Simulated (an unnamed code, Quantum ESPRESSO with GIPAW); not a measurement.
# CaCl2: working out the 43Ca quadrupolar coupling

A plane-wave PAW calculation (PBEsol, the unnamed code) gives this electric field gradient, in 10²¹ V/m² and Cartesian axes, at one Ca site of CaCl2 (atom 1; CaCl5; site symmetry m):

```
     -0.8227        0.0000       -0.9344
      0.0000        0.3425        0.0000
     -0.9344        0.0000        0.4802
```

43Ca has spin 7/2, Q = -0.0408 barn and |γ|/2π = 2.8689 MHz/T. The cell is the Pnma form of a database entry, atoms relaxed, static and at 0 K. 

**Task.** Find C_Q, η_Q and ν_Q, and the shift and width of the central transition under fast MAS at 9.4 T and 16.4 T.

1. The tensor is symmetric and traceless. Its eigenvalues, ordered by size, are V_xx = 0.3425, V_yy = 0.9678 and V_zz = -1.3103.

2. η_Q = (V_xx − V_yy)/V_zz = 0.477.

3. C_Q = eQV_zz/h. One unit of 10²¹ V/m² with one barn gives 24.18 MHz, so C_Q = 24.18 × −0.0408 × −1.3103 = 1.293 MHz. A spectrum shows its size, not its sign.

4. ν_Q = 3C_Q/[2I(2I−1)] = 0.092 MHz in size, and P_Q = |C_Q|√(1 + η²/3) = 1.341 MHz.

5. The resonances lie at ν0 = 26.97 and 47.05 MHz, so ν_Q/ν0 is 0.003 at most and second order holds. The centre of gravity moves by δ_Q = −(3/40)(P_Q/ν0)² F × 10⁶ ppm, with F = [I(I+1) − 3/4]/[I²(2I−1)²] = 0.03401: -6.31 ppm at 9.4 T and -2.07 ppm at 16.4 T.

6. Summing the second-order term over orientations gives a full width of 14.6 ppm (0.39 kHz) and 4.81 ppm (0.23 kHz). In ppm both fall as 1/B²: (9.4/16.4)² = 0.329. The spinning rate must pass the static width for this shape to show cleanly.

Measured cost: 5.6 s on 4 threads of AMD EPYC 7R43 (Zen 3), shared host (unnamed code, SCF and fields at the nuclei, PBEsol, CaCl2, 12 atoms, k-mesh 3×4×2, cutoff 420 eV).

[Banner, clock, file and message-heading lines were taken out of the pw.x and gipaw.x logs.]

[Logs are printed without paths, hosts, clocks, repeated set-up lines and the standing remarks that a program may print on its own settings, such as how far it seeks lower states.]

[Hosts, paths, dates, database ids (printed as entryN), source tags and the programs' standing remarks are cut or masked in the printed files.]

[This study's Quantum ESPRESSO runs used a patched development version (8.0dev).]
